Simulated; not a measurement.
**What do other settings change for generalised stacking fault on (110) of BePd (80 atoms)?**

The cell holds 80 atoms: 40 Be and 40 Pd. Its edges and angles: a = 5.626 Å, b = 7.956 Å, c = 19.903 Å, α = 90.0°, β = 88.0°, γ = 90.0°. It derives from BePd (CsCl-type). CsCl-type BePd (a = 2.813 Å), cell with z along [110], 2 x 2 x 5 periods; the third cell vector is tilted by 0.250 of [001] and lengthened by 0 Å, so the cell holds one fault; displaced by a Gaussian of 0.01 Å.

Geometry: as built.

Reference run: Kohn-Sham DFT, PBE, PAW (set soft_2), plane waves, cutoff 420 eV, k-mesh 4×3×1, methfessel-paxton smearing of 0.15 eV.

```
r.m.s. force component                           : 0.3088 eV/Å
pressure                                         : 3.975 GPa
spacing of highest filled and lowest empty level : 0.0163 eV
SCF cycles                                       : 8
time                                             : 4 min on 4 threads of Arm Neoverse V2, shared host
```

Variants, in no order:
A. cutoff 300 eV
B. dispersion D4
C. cutoff 200 eV

**Question.** Rank the variants by how far their forces lie from the reference's, least first.

B, A, C.

```csv
variant,"Δ force, r.m.s. (meV/Å)",share of r.m.s. force (%)
B. dispersion D4,0.56,0.181
A. cutoff 300 eV,3.20,1.04
C. cutoff 200 eV,99.8,32.3
```

The cell is under 6 Å thick along one periodic direction, so every atom has periodic images of itself close by, which move with it and show among its neighbours and in g(r).

[Logs are printed without paths, hosts, clocks, repeated set-up lines and the standing remarks that a program may print on its own settings, such as how far it seeks lower states.]

[Hosts, paths, dates, database ids (printed as entryN), source tags and the programs' standing remarks are cut or masked in the printed files.]
